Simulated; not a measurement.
# V_Ca (−1) in a 54-atom cell of CaI2 (P-3m1), part 2 of 3

One charge state (−1) of a vacancy in CaI2 (P-3m1), run in a cell of 54 host atoms with 1 Ca taken out.

Plane-wave PAW DFT, PBEsol and PBEsol with spin-orbit coupling; relaxation and single points of a defect supercell at fixed charge in a uniform background.

So far: Starting point; Relaxing the atoms, PBEsol.

## (3) Single point on the relaxed structure

Level of this step: plane-wave PAW DFT, PBEsol; single point of a supercell at fixed charge in a uniform background; PAW set soft_1.

The energy is taken again at one point at (¼, ¼, ¼), on the same structure. This run also reports how far each state near the gap is spread, and the spin density at the nuclei.

The sampling is now one point at (¼, ¼, ¼).

Contents of qm1_M1.semi/input.yaml:

```yaml
crystal:
  checkpoint: "../qm1_M1.relax_smeared.run"
  host: checkpoint
total_charge: -1
basis:
  ecutwfc: 420
  xc_grid: 2
hamiltonian:
  xc: pbesol
  pseudopotentials: { kind: paw, paw: { folder: soft_1 }, xc_functional: pbe }
kpoints:
  mp_grid: { grid: [1, 1, 1], shift: [0.25, 0.25, 0.25] }
magnetization:
  spin_polarized: true
  initial_magnetization: 1
  spin_locking: { lock_magnetization: hard }
scf:
  occupations: { method: fermi_dirac, width: 0.01 }
  max_iter: 100
output:
  forces: true
  charged_corrections:
    epsilon: [3.92, 3.92, 3.49]
    static_epsilon: [6.75, 6.75, 4.08]
    defect_position: [0.666667, 0.666667, 0.5]
  eigenvalues: true
  eigenstates: { localisation: true }
  populations: true
  efg: {}
  write_density: true
  write_potential: true
  volumetric_format: npy
checkpoint:
  read: "../qm1_M1.relax_smeared.run"
  write: "../qm1_M1.semi.run"
  compress: false
  write_wavefunctions: false
  write_every: 100000
```

Command:

```console
$ dft run input.yaml --threads 6 --pin off --max-ram 65945MiB --backend cuda --events-out ev --progress --plain --runs-dir out
```

Numbers of over 12 decimals in the logs are rounded to 6 here.

Log:

```text
[...]
crystal.checkpoint: the structure is that of <dir>, a `relax` run, at its step 5: its result, under pbesol at a charge of -1 e; 53 atoms read, 0 with a starting moment; crystal.structure_sha256 for this input is
I: output.efg is read without spin–orbit coupling, which moves field gradients at and beside such atoms by some per cent and up to a factor of two; PAW files take it under magnetization.noncollinear and magnetization.spin_orbit
[...]
GPU FFT provider: cuFFT
GPU libraries: cuBLAS 13.8.2, cuFFT 12.4.0, cuSOLVER 12.3.4
Crystal: 53 atoms, lattice volume = 2182.153 Å³
Basis set: ecut = 420 eV, 42707 PW (Γ), exchange–correlation on 180×180×192 points (8 copies of the dense FFT grid, shifted against one another)
Bands: 471, of which v1, the nominal top of the filled ones, is band 392 counted from 1 (391 counted from 0)
Symmetry: 1 space group operations
[...]
k-points: 1
[...]
Stability of the state it starts from, as read at its close in the collinear treatment: not read negative (Ritz values of 1 − χ₀K, real part plus size of imaginary part, from 0.93 to 1.0, by its mixing steps under no symmetry); [...]
Starting moments: Σ|m| = 1 μB on 53 of 53 sites; this step starts from the density that it was given
[...]
GPU buffer pool allocated for 777600 grid points (all kernels)
[...]
iter 1 solved again at ethr=1.22e-5 eV; its pass at ethr=3.10e-3 eV (dr2=9.54e-2 eV) is discarded
SCF iter   1: F=—  HF=-298136.504419 eV  |F-HF|=—  |Δ(HF+E_count)|=         —  Δρ=1.06e-3 (↑2.93e-4 ↓1.06e-3)  dr2=9.54e-2  dr2_m=5.34e-3  M=1.000 μB ∫|m|=1.069 μB  β_m=0.30  ethr=1.22e-5  ⟨swp⟩=7.0  Hψ=8010  notcnv=0
[...]
spin=Collinear: Resta preconditioning applied to the charge; magnetization (m = ρ↑ − ρ↓) channel mixes plain (no charge-response kernel on spin).
SCF iter   2: F=—  HF=-298136.496223 eV  |F-HF|=—  |Δ(HF+E_count)|=   8.20e-3  Δρ=3.28e-4 (↑2.22e-4 ↓3.28e-4)  dr2=1.15e-2  dr2_m=3.78e-4  M=1.000 μB ∫|m|=1.063 μB  β_m=0.32  ethr=1.22e-5  ⟨swp⟩=5.0  Hψ=1458  notcnv=0
[...]
SCF iter  19: F=-298136.496492 eV  HF=-298136.496492 eV  |F-HF|=3.11e-8  |Δ(HF+E_count)|=   1.57e-9  Δρ=6.11e-7 (↑1.50e-7 ↓6.11e-7)  dr2=4.58e-8  dr2_m=1.70e-9  M=1.000 μB ∫|m|=1.068 μB  ethr=1.28e-11  ⟨swp⟩=9.5  Hψ=4689  notcnv=0
SCF 1 converged in 19 iterations: F = -298136.496492 eV  dr2 = 4.58e-8
[...]
SCF converged after 19 iterations
[...]
Magnetization: 1.0000 μB (392.0000 up, 391.0000 down)
Absolute magnetization: 1.0433 μB (∫|ρ↑−ρ↓|, with the PAW one-centre terms)
[...]
Per-site moments (μB) at R_I (Å): [(5.024335379254725e-5, 1.278019), (0.000349364, 1.280060), (0.010066, 1.277746), [... 50 left out ...]
Free energy (F): -298136.496492 eV
[...]
Internal energy: -298136.481840 eV  (E = F + TS)
E sigma→0 (E₀):  -298136.489166 eV
Entropy (-TS):   -0.014652 eV (-0.276 meV/atom)
Fermi energy:    4.044586 (↑ 5.644945, ↓ 4.044586) eV
[...]
--- Forces (eV/Å), atoms counted from 1 ---
  atom   1  Ca    -0.00002559     0.00610994    -0.00388598
  atom   2  I     -0.00202128     0.00198969     0.02873944
  [... 1 atom left out ...]
  atom   4  Ca     0.01520563     0.03253273     0.00194193
  [... 22 atoms left out ...]
  atom  27  I      0.00986102     0.02396707     0.01321758
  atom  28  Ca    -0.01709775    -0.02691290     0.00308836
  atom  29  I      0.01905100     0.01916238    -0.01155959
  [... 3 atoms left out ...]
  atom  33  I      0.03464026    -0.01013775    -0.01423194
  atom  34  Ca    -0.03139755    -0.01994784     0.02483231
  [... 5 atoms left out ...]
  atom  40  Ca     0.00675574     0.02960041     0.02571820
  [... 6 atoms left out ...]
  atom  47  I     -0.02890354     0.01483836     0.01359806
  [... 3 atoms left out ...]
  atom  51  I     -0.01497383    -0.02627260     0.00819234
  atom  52  I     -0.01865114    -0.02193720    -0.01746988
  [... 1 atom left out ...]
  max |Σ_I F_I| component: 1.58e-5 eV/Å
--- PAW observables at the nuclei: V_zz in 10²¹ V/m², potentials from the cell's mean, atoms counted from 1 ---
  [... 6 lines on atoms farther from the defect left out ...]
  atom   4  Ca V_zz =    +0.626975   η = 0.6566   by run symmetry: allowed
            electrostatic potential = -2211.768481 V   contact ρ = 41548.542592 e/Å³   contact ρ_s (e/Å³): all electrons -0.014591, valence -0.015133
  [... 44 lines on atoms farther from the defect left out ...]
  atom  27  I  V_zz =    +2.512011   η = 0.9587   by run symmetry: allowed
[...]
atom  28  Ca V_zz =    +0.637057   η = 0.6921   by run symmetry: allowed
[...]
atom  29  I  V_zz =    +3.223457   η = 0.6315   by run symmetry: allowed
[...]
atom  33  I  V_zz =    +9.851625   η = 0.2874   by run symmetry: allowed
[...]
atom  34  Ca V_zz =    +0.572987   η = 0.3430   by run symmetry: allowed
[...]
atom  40  Ca V_zz =    +0.562043   η = 0.4907   by run symmetry: allowed
[...]
atom  47  I  V_zz =   +10.095012   η = 0.2787   by run symmetry: allowed
[...]
atom  51  I  V_zz =    +3.060159   η = 0.6947   by run symmetry: allowed
[...]
atom  52  I  V_zz =    +2.748626   η = 0.8566   by run symmetry: allowed
[...]
F Makov-Payne    = n/a  (the rows are of the electrons' constant alone; dft place-levels tells what screens the charge)
[...]
--- Band table (eV) ---
[...]
--- Löwdin populations: 53 sites ---
  site symbol       q [e]    m [muB]
     0     Ca      8.4832    -0.0000
     1      I     17.5961     0.0005
  [... 1 atom left out ...]
     3     Ca      8.4805    -0.0007
  [... 22 atoms left out ...]
    26      I     17.5536     0.1281
    27     Ca      8.4804    -0.0007
    28      I     17.5489     0.1344
  [... 3 atoms left out ...]
    32      I     17.5221     0.1682
    33     Ca      8.4796    -0.0009
  [... 5 atoms left out ...]
    39     Ca      8.4795    -0.0009
  [... 6 atoms left out ...]
    46      I     17.5209     0.1699
  [... 3 atoms left out ...]
    50      I     17.5495     0.1336
    51      I     17.5522     0.1300
  [... 1 atom left out ...]
  spilling = 0.007194 (of n_electrons = 783.000000)
```

Wall time 14 s (1 × NVIDIA H100 80GB HBM3 with 6 threads of AMD EPYC 7R13 (Zen 3), shared host); peak memory 2.1 GiB; 56 s of CPU time.

The column dr2 measures how far the density is from self-consistency, as an energy; F and HF (Harris–Foulkes) agree once it is small.

Under PBEsol at one point at (¼, ¼, ¼) the largest force component on this structure is 0.04 eV/Å.

From eigenstates.tsv, first k-point; energies on the run's zero. The participation number counts the atoms that a state is spread over, of 53; bands count from 0.

```csv
spin,band,energy (eV),occupation,participation,largest share on,share
down,386,3.716,1.00,19.9,I51,0.09
down,387,3.798,1.00,12.3,I52,0.14
down,388,3.858,1.00,12.1,I27,0.13
down,389,4.003,0.98,8.3,I29,0.17
down,390,4.043,0.53,8.2,I27,0.20
down,391,4.045,0.48,6.9,I47,0.24
down,392,7.371,0.00,19.7,Ca19,0.07
down,393,7.372,0.00,19.7,Ca25,0.07
down,394,7.697,0.00,19.1,Ca13,0.07
down,395,7.819,0.00,18.3,Ca25,0.08
down,396,7.824,0.00,18.3,Ca37,0.08
up,386,3.668,1.00,17.6,I51,0.11
up,387,3.725,1.00,18.3,I52,0.10
up,388,3.776,1.00,17.1,I27,0.13
up,389,3.895,1.00,9.0,I47,0.17
up,390,3.904,1.00,10.5,I52,0.15
up,391,3.924,1.00,9.8,I27,0.16
up,392,7.370,0.00,19.7,Ca19,0.07
up,393,7.372,0.00,19.7,Ca25,0.07
up,394,7.697,0.00,19.1,Ca13,0.07
up,395,7.819,0.00,18.4,Ca25,0.08
up,396,7.823,0.00,18.4,Ca7,0.08
```

Löwdin populations of the atoms near the centre, and their excess over far atoms of the same element, which can also hold differences between inequivalent host sites (the log counts sites from 0):

```csv
atom,distance from the centre (Å),electrons,excess
I33,3.16,17.522,-0.073
I47,3.17,17.521,-0.074
I29,3.18,17.549,-0.046
I51,3.20,17.549,-0.046
I52,3.21,17.552,-0.043
I27,3.22,17.554,-0.042
Ca40,4.33,8.479,-0.004
Ca28,4.34,8.480,-0.003
```

The largest moments in the atoms' spheres: I47 0.12, I33 0.11, I29 0.09, I51 0.09, I52 0.09, I27 0.09 μB.

Isotropic hyperfine couplings from the contact spin densities (Fermi contact term with core polarisation, no dipolar part), the largest:

```csv
atom,isotope,distance from the centre (Å),contact spin density (e/Å³),A (MHz)
I47,127I,3.17,-0.107,-14.2
I33,127I,3.16,-0.106,-14.1
I29,127I,3.18,-0.106,-14.1
I51,127I,3.20,-0.104,-13.9
I52,127I,3.21,-0.102,-13.7
I27,127I,3.22,-0.100,-13.4
I48,127I,7.43,0.0337,4.5
I32,127I,7.42,0.0336,4.5
I12,127I,7.42,0.0298,4.0
I14,127I,7.43,0.0295,3.9
```

Spin density in the ab plane at fractional z = 0.500, through the centre, with atoms of Ca within 0.45 Å of it.

Ten even steps from '0' (-0.47 × 1e-3 e/Å³) to '9' (1.26 × 1e-3 e/Å³), each cell a mean:
```
1222222222222222222222212321111112232
2222222222222222222222223212233222342
2222222222222222222211111124565332221
2222222222222222221112232246765443321
2222222222232222211136753345544666421
2222332223332222112489853233346775321
1112322223322222113576532222345543112
0012222222100132112333222222233211232
1123222222101221123332222223454211221
2333222332222212467643222247986311222
3332222322222124687543333369963111222
2222222222222124565455543355421112222
2222222222221122334566532222111222222
2222222222222223233454311111122222222
2222222222222243222222123322222222222
2222222222211122211222221112222222222
2222223332100222222222200022332222222
2222223333222222222222211233322222222
2222222333332222222223332222222222222
2222222223322222222233222222223222222
2333322222222222222222222223332222222
2233332222222222222222233223222222222
1123333222222222222233321112222222222
0012222222222222222233210012222222221
```
Columns run along a (13.3 Å), rows up along b (13.3 Å). Atoms in or near the plane, at fractional coordinates: Ca at (0.99, 0.99), Ca at (0.00, 0.33), Ca at (0.99, 0.67), Ca at (0.33, 0.00), Ca at (0.34, 0.34), Ca at (0.34, 0.67), Ca at (0.67, 0.99), Ca at (0.67, 0.34).

Electrostatic potential energy in the ab plane at fractional z = 0.500, through the centre, with atoms of Ca within 0.45 Å of it. With pseudopotentials it is smooth inside the atoms' cores, unlike the true potential.

Ten even steps from '0' (-56 eV) to '9' (11 eV), each cell a mean:
```
1479999987400268999998510148999998610
6899999987656889999998655689999998655
9999999998889999999998888999999998888
9999999999999999999999999999999999999
9999999999999999999999999999999999999
8888999999998888899999999999999999999
3368999999875346899999999999999999986
0158999998720026899999999999999999740
1589999998400258999999999999999998510
7899999988656789999999999999999998755
9999999998889999999999999999999999888
9999999999999999999999999999999999999
9999999999999999999999999999999999999
8888999999998878899999998878899999999
4357899999874236899999875236899999986
0047999998620026899998720016899999851
1478999998511368999998510268999998620
7899999998766889999998766789999998765
9999999999889999999999889999999999888
9999999999999999999999999999999999999
9999999999999999999999999999999999999
8888999999998888899999999888899999999
4468999999875347899999986446899999986
0158999998610027899999740015899999741
```
Columns run along a (13.3 Å; values clipped at the 3rd and 97th percentile), rows up along b (13.3 Å). Atoms in or near the plane, at fractional coordinates: Ca at (0.99, 0.99), Ca at (0.00, 0.33), Ca at (0.99, 0.67), Ca at (0.33, 0.00), Ca at (0.34, 0.34), Ca at (0.34, 0.67), Ca at (0.67, 0.99), Ca at (0.67, 0.34).

Valence density in the ab plane at fractional z = 0.500, through the centre, with atoms of Ca within 0.45 Å of it. It is the smooth field of the valence electrons, not physical close to the nuclei.

Values in e/Å³, 13 rows by 16 columns, each cell a mean:
```
1.8 0.1 0.1 0.1 1.5 2.7 0.3 0.1 0.1 0.7 3.4 1.1 0.1 0.1 0.3 3.0
0.1 0.1 0.1 0.1 0.1 0.1 0.1 0.1 0.1 0.1 0.1 0.1 0.1 0.1 0.1 0.1
0.1 0.1 0.1 0.1 0.1 0.1 0.1 0.1 0.1 0.1 0.0 0.0 0.0 0.0 0.1 0.1
2.2 0.3 0.1 0.1 0.2 1.9 1.3 0.1 0.1 0.0 0.0 0.0 0.0 0.0 0.1 0.8
2.9 0.2 0.1 0.1 1.4 4.6 1.0 0.1 0.0 0.0 0.0 0.0 0.0 0.0 0.3 3.7
0.1 0.1 0.1 0.1 0.3 0.3 0.1 0.1 0.0 0.0 0.0 0.0 0.1 0.1 0.1 0.4
0.1 0.1 0.1 0.1 0.1 0.1 0.1 0.1 0.0 0.0 0.0 0.1 0.1 0.1 0.1 0.1
0.8 0.3 0.1 0.1 0.1 0.8 0.8 0.1 0.1 0.1 0.5 0.9 0.1 0.1 0.1 0.2
4.4 0.4 0.1 0.1 1.1 5.1 1.6 0.1 0.1 0.5 4.5 2.7 0.1 0.1 0.1 2.8
0.6 0.1 0.1 0.1 0.6 0.9 0.1 0.1 0.1 0.4 1.1 0.2 0.1 0.1 0.2 1.3
0.1 0.1 0.1 0.1 0.1 0.1 0.1 0.1 0.1 0.1 0.1 0.1 0.1 0.1 0.1 0.1
0.1 0.1 0.1 0.1 0.1 0.1 0.2 0.1 0.1 0.1 0.1 0.1 0.1 0.1 0.1 0.1
3.3 0.4 0.1 0.1 0.7 3.9 1.4 0.1 0.1 0.2 2.5 2.6 0.2 0.1 0.1 1.7
```
Columns run along a (13.3 Å), rows up along b (13.3 Å). Atoms in or near the plane, at fractional coordinates: Ca at (0.99, 0.99), Ca at (0.00, 0.33), Ca at (0.99, 0.67), Ca at (0.33, 0.00), Ca at (0.34, 0.34), Ca at (0.34, 0.67), Ca at (0.67, 0.99), Ca at (0.67, 0.34).

(Continued in part 3 of 3.)

[Logs are printed without paths, hosts, clocks, repeated set-up lines and the standing remarks that a program may print on its own settings, such as how far it seeks lower states.]

[Hosts, paths, dates, database ids (printed as entryN), source tags and the programs' standing remarks are cut or masked in the printed files.]

[A defect's name tells the site on which it was built; relaxed atoms can leave that site.]

[For some hosts the program warned that the k-mesh of the response run may be too coarse for force constants and the static dielectric constant; such warnings are not shown here.]
